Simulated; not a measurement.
# Charge state −1 of Ni_Mg in MgH2 (P4_2/mnm), part 2 of 2

Wanted: the geometry of Ni_Mg at charge −1 in MgH2 (P4_2/mnm), and the states that it brings. We take a cell of 72 host atoms with 1 Mg taken out and 1 Ni put in.

Plane-wave PAW DFT, PBEsol; relaxation and single points of a defect supercell at fixed charge in a uniform background.

So far: The structure; Relaxation, PBEsol.

**2. Relaxation, PBEsol (continued)**

Level of this step: plane-wave PAW DFT, PBEsol; relaxation of all atoms of a defect supercell at fixed charge in a uniform background.

The steps of the relaxation:

```tsv
step	energy less that of the first step (eV)	largest force component (eV/Å)
1	0.0000	0.8295
2	-0.9464	0.4054
3	-1.1125	0.1226
4	-1.1405	0.0343
5	-1.1424	0.0090
```

The atoms that moved most (Å, from the sites as typed, ahead of the random displacement, the mean shift of all atoms taken out):

```tsv
atom	dx	dy	dz	length
H15	0.172	0.172	0.003	0.243
H71	-0.172	-0.172	-0.002	0.243
H34	0.045	-0.044	-0.200	0.209
H48	-0.045	0.046	0.197	0.208
H54	-0.040	0.039	-0.188	0.196
H28	0.041	-0.038	0.187	0.195
Mg7	0.097	0.097	0.015	0.138
Mg67	-0.096	-0.096	-0.015	0.137
```

The largest force component ends at 0.0090 eV/Å, within the tolerance of 0.02 eV/Å. The energy fell by 1.14 eV, counted from the randomly displaced start.

Neighbours of Ni68 at the end:

```tsv
atom	distance (Å)
H71	1.684
H15	1.685
H48	1.756
H34	1.756
H28	1.768
H54	1.771
Mg56	2.897
Mg62	2.897
```

**3. Single point**

Defect states can disperse in a cell of this size, so the energy is taken again at a 2×2×2 shifted mesh, on the relaxed structure. This run also reports how far each state near the gap is spread, and the spin density at the nuclei.

The sampling is now a 2×2×2 shifted mesh.

The input, qm1_M1.point/input.yaml:

```yaml
crystal:
  checkpoint: "../qm1_M1.relax.run"
  host: checkpoint
total_charge: -1
basis:
  ecutwfc: 420
  xc_grid: 2
hamiltonian:
  xc: pbesol
kpoints:
  mp_grid: { grid: [2, 2, 2], shift: [0.5, 0.5, 0.5] }
magnetization:
  spin_polarized: true
  initial_magnetization: 1
  spin_locking: { lock_magnetization: hard }
scf:
  occupations: { method: fermi_dirac, width: 0.01 }
  max_iter: 80
output:
  forces: true
  eigenvalues: true
  charged_corrections:
    epsilon: [4.16, 4.16, 4.21]
    static_epsilon: [11.89, 11.89, 8.5]
    defect_position: [0.5, 0.5, 0.666667]
  eigenstates: { localisation: true }
  populations: true
  efg: {}
checkpoint:
  read: "../qm1_M1.relax.run"
  write: "../qm1_M1.point.run"
  compress: false
  write_wavefunctions: false
  write_every: 100000
```

The run is started by

```bash
$ dft run input.yaml --threads 4 --pin off --max-ram 7536MiB --backend cpu --events-out ev --progress --plain --runs-dir out
```

Numbers of over 12 decimals in the logs are rounded to 6 here.

Output:

```text
[...]
crystal.checkpoint: the structure is that of <dir>, a `relax` run, at its step 5: its result, under pbesol at a charge of -1 e; 72 atoms read, 1 with a starting moment; crystal.structure_sha256 for this input is
[...]
Crystal: 72 atoms, lattice volume = 723.489 Å³
Basis set: ecut = 420 eV, 14111 PW (Γ), exchange–correlation on 120×120×128 points (8 copies of the dense FFT grid, shifted against one another)
Bands: 221, of which v1, the nominal top of the filled ones, is band 149 counted from 1 (148 counted from 0)
Symmetry: 1 space group operations
[...]
k-points: 4 of 8 (time reversal used)
[...]
Stability of the state it starts from, as read at its close in the collinear treatment: not read negative (Ritz values of 1 − χ₀K, real part plus size of imaginary part, from 1.0 to 1.4, by its mixing steps under no symmetry); [...]
Starting moments: Σ|m| = 1 μB on 1 of 72 sites; this step starts from the density that it was given
[...]
iter 1 solved again at ethr=2.37e-7 eV; its pass at ethr=3.10e-3 eV (dr2=7.04e-4 eV) is discarded
[...]
SCF iter   7: F=-50540.034038 eV  HF=-50540.034038 eV  |F-HF|=1.38e-10  |Δ(HF+E_count)|=   2.96e-8  Δρ=6.45e-7 (↑5.70e-7 ↓6.45e-7)  dr2=7.93e-9  dr2_m=5.70e-10  M=1.000 μB ∫|m|=1.138 μB  ethr=3.37e-11  ⟨swp⟩=10.6  Hψ=8383  notcnv=0
SCF 1 converged in 7 iterations: F = -50540.034038 eV  dr2 = 7.93e-9
[...]
SCF converged after 7 iterations
[...]
Magnetization: 1.0000 μB (149.0000 up, 148.0000 down)
Absolute magnetization: 1.1380 μB (∫|ρ↑−ρ↓|, with the PAW one-centre terms)
[...]
Per-site moments (μB) at R_I (Å): [(3.008007951142047e-5, 0.795342), (1.5178011003442258e-5, 0.802380), (0.000401772, 0.789305), [... 69 left out ...]
Free energy (F): -50540.034038 eV
[...]
Internal energy: -50540.033809 eV  (E = F + TS)
E sigma→0 (E₀):  -50540.033923 eV
Entropy (-TS):   -0.000229 eV (-0.003 meV/atom)
Fermi energy:    4.906171 (↑ 5.112898, ↓ 4.906171) eV
[...]
--- Forces (eV/Å), atoms counted from 1 ---
  atom   1  Mg    -0.00742777    -0.00917550     0.00868453
  atom   2  Mg     0.00323539    -0.00068773     0.00252946
  [... 12 atoms left out ...]
  atom  15  H     -0.00534766    -0.00441345    -0.00655012
  [... 12 atoms left out ...]
  atom  28  H      0.00196774    -0.00215741     0.00843286
  [... 5 atoms left out ...]
  atom  34  H     -0.00180773    -0.00098980    -0.00619432
  [... 13 atoms left out ...]
  atom  48  H      0.00049900     0.00037446     0.00753937
  [... 5 atoms left out ...]
  atom  54  H     -0.00290361     0.00081261    -0.01090421
  [... 1 atom left out ...]
  atom  56  Mg     0.00798587     0.00652409     0.00357923
  [... 5 atoms left out ...]
  atom  62  Mg    -0.00604931    -0.00588846     0.00166958
  [... 4 atoms left out ...]
  atom  67  Mg    -0.00145677    -0.00263874     0.00322055
  atom  68  Ni     0.00090377    -0.00119488     0.00317669
  [... 2 atoms left out ...]
  atom  71  H      0.00588419     0.00488536     0.00528596
  [... 1 atom left out ...]
  max |Σ_I F_I| component: 1.62e-6 eV/Å
--- PAW observables at the nuclei: V_zz in 10²¹ V/m², potentials from the cell's mean, atoms counted from 1 ---
  [... 28 lines on atoms farther from the defect left out ...]
  atom  15  H  V_zz =    +0.671324   η = 0.7754   by run symmetry: allowed
            electrostatic potential = -38.183401 V   contact ρ = 2.751410 e/Å³   contact ρ_s (e/Å³): all electrons +0.060945, valence +0.061194
  [... 24 lines on atoms farther from the defect left out ...]
  atom  28  H  V_zz =    -0.506138   η = 0.7490   by run symmetry: allowed
[...]
atom  34  H  V_zz =    -0.511472   η = 0.7475   by run symmetry: allowed
[...]
atom  48  H  V_zz =    -0.511674   η = 0.7484   by run symmetry: allowed
[...]
atom  54  H  V_zz =    -0.504185   η = 0.7481   by run symmetry: allowed
[...]
atom  56  Mg V_zz =    +0.543085   η = 0.5656   by run symmetry: allowed
[...]
atom  62  Mg V_zz =    +0.546307   η = 0.5608   by run symmetry: allowed
[...]
atom  67  Mg V_zz =    +0.750667   η = 0.5311   by run symmetry: allowed
[...]
atom  68  Ni V_zz =   +13.930448   η = 0.4136   by run symmetry: allowed
[...]
atom  71  H  V_zz =    +0.671838   η = 0.7756   by run symmetry: allowed
[...]
F Makov-Payne    = n/a  (the rows are of the electrons' constant alone; dft place-levels tells what screens the charge)
[...]
--- Band table (eV; the first three rows and the last of 8) ---
[...]
[... further k-points left out ...]
--- Löwdin populations: 72 sites ---
  site symbol       q [e]    m [muB]
     0     Mg      8.5668    -0.0002
     1     Mg      8.5725    -0.0005
  [... 12 atoms left out ...]
    14      H      1.5333     0.0668
  [... 12 atoms left out ...]
    27      H      1.5715     0.0171
  [... 5 atoms left out ...]
    33      H      1.5672     0.0217
  [... 13 atoms left out ...]
    47      H      1.5673     0.0217
  [... 5 atoms left out ...]
    53      H      1.5717     0.0170
  [... 1 atom left out ...]
    55     Mg      8.5760     0.0155
  [... 5 atoms left out ...]
    61     Mg      8.5760     0.0155
  [... 4 atoms left out ...]
    66     Mg      8.5782     0.0114
    67     Ni     17.4852     0.6126
  [... 2 atoms left out ...]
    70      H      1.5333     0.0668
  [... 1 atom left out ...]
  spilling = 0.008323 (of n_electrons = 297.000000)
```

The job ended after 3.1 min (4 threads of Arm Neoverse N1, shared host; peak memory 3.4 GiB; 11 min of CPU time).

Under PBEsol at a 2×2×2 shifted mesh the largest force component on this structure is 0.02 eV/Å.

From eigenstates.tsv, first k-point; energies on the run's zero. The participation number counts the atoms that a state is spread over, of 72; bands count from 0.

```tsv
spin	band	energy (eV)	occupation	participation	largest share on	share
down	142	1.811	1.00	26.6	H22	0.08
down	143	1.945	1.00	48.4	H11	0.04
down	144	2.976	1.00	1.5	Ni68	0.82
down	145	3.247	1.00	1.4	Ni68	0.85
down	146	3.457	1.00	1.5	Ni68	0.81
down	147	4.846	1.00	3.3	Ni68	0.54
down	148	4.963	0.00	3.8	Ni68	0.50
down	149	5.807	0.00	67.1	Mg19	0.02
down	150	6.456	0.00	67.8	Mg14	0.03
down	151	6.479	0.00	46.2	Mg32	0.03
down	152	6.540	0.00	63.8	H4	0.02
up	143	1.929	1.00	46.4	H11	0.04
up	144	2.614	1.00	1.5	Ni68	0.83
up	145	2.864	1.00	1.3	Ni68	0.86
up	146	3.014	1.00	1.4	Ni68	0.83
up	147	4.037	1.00	4.9	Ni68	0.42
up	148	4.494	1.00	3.4	Ni68	0.53
up	149	5.789	0.00	67.5	Mg19	0.02
up	150	6.439	0.00	68.7	Mg14	0.02
up	151	6.468	0.00	46.8	Mg32	0.03
up	152	6.518	0.00	63.7	H4	0.02
up	153	6.569	0.00	44.3	Mg14	0.04
```

Under PBEsol at the first k-point of a 2×2×2 shifted mesh, the highest filled state is spin down, spread over 3 of 72 atoms, and the lowest empty one, 0.12 eV above it, is spin down, spread over 4 of 72 atoms.

Löwdin populations of the atoms near the centre, and their excess over far atoms of the same element, which can also hold differences between inequivalent host sites (the log counts sites from 0):

```tsv
atom	distance from the centre (Å)	electrons	excess
Ni68	0.00	17.485	-
H71	1.68	1.533	-0.143
H15	1.69	1.533	-0.143
H34	1.75	1.567	-0.109
H48	1.76	1.567	-0.109
H28	1.77	1.572	-0.105
H54	1.77	1.572	-0.105
Mg56	2.90	8.576	0.004
```

The largest moments in the atoms' spheres: Ni68 0.61, H15 0.02, H71 0.02, H34 0.01, H48 0.01, H54 0.01 μB.

Contact couplings A = (2/3) μ0 ge μB gN μN ρs / (2S h), for each element's most abundant magnetic isotope:

```tsv
atom	isotope	distance from the centre (Å)	contact spin density (e/Å³)	A (MHz)
Ni68	61Ni	0.00	-0.997	59.1
H71	1H	1.68	0.0609	40.4
H15	1H	1.69	0.0609	40.4
H34	1H	1.75	0.0290	19.2
H48	1H	1.76	0.0290	19.2
H54	1H	1.77	0.0246	16.3
H28	1H	1.77	0.0244	16.2
H69	1H	4.32	0.0181	12.0
H17	1H	4.32	0.0181	12.0
Mg56	25Mg	2.90	0.252	-10.2
```

From the caveats of place-levels on the PBEsol run of this state at a 2×2×2 shifted mesh, each cut to its opening words:

- charge −1 (1 μB): its displacements don't fall off away from the defect: farther atoms stand 0.014 Å off the host's places

**4. What came out**

| Item | Value |
| --- | --- |
| charge | −1 |
| total moment | 1.00 μB, locked in the input |
| energy gained in the first finished relaxation of this state as set up | 1.14 eV, from the randomly displaced start |
| largest displacement from the ideal sites | 0.24 Å |
| neighbours of Ni68 | H 1.68, H 1.68, H 1.76, H 1.76, H 1.77, H 1.77 Å |
| correction by place-levels, image charge and alignment (PBEsol) | 0.11 eV |
| move of Ni68 off its site | 0.00 Å |
| highest filled state at the first k-point | spin down, spread over 3 of 72 atoms |
| lowest empty state at the first k-point | 0.12 eV above it, spin down, spread over 4 of 72 atoms |
| largest moment in an atom's sphere | 0.61 μB on Ni68 |
| largest contact hyperfine coupling | 59 MHz (61Ni, Ni68) |

At charge −1 the cell relaxes by 1.14 eV from its start (a figure that depends in part on that start) in its first finished relaxation; after the last one (PBEsol) atoms stand up to 0.24 Å from the ideal sites; at the first k-point the highest filled state is spread over 3 of 72 atoms and the lowest empty one lies 0.12 eV above it. place-levels (PBEsol) holds charge −1 at 1 μB, and puts (0/−1) at 2.78 eV above the valence top, with a gap of 3.47 eV. The energy fell by 1.142 eV from the randomly displaced start; against the sites as typed, H15 ends farthest off, by 0.24 Å, once the mean shift is taken out. Against a neutral run at the same places, place-levels reads the difference in charge as narrow (1.27 Å where it is widest against the cell, wide from 1.55 Å); the carrier so read can be that of either run. What this leaves open: the images are only 9.0 Å apart; PBEsol makes the gap too small and tends to spread out bound carriers.

[Logs are printed without paths, hosts, clocks, repeated set-up lines and the standing remarks that a program may print on its own settings, such as how far it seeks lower states.]

[Hosts, paths, dates, database ids (printed as entryN), source tags and the programs' standing remarks are cut or masked in the printed files.]

[A defect's name tells the site on which it was built; relaxed atoms can leave that site.]

[For some hosts the program warned that the k-mesh of the response run may be too coarse for force constants and the static dielectric constant; such warnings are not shown here.]
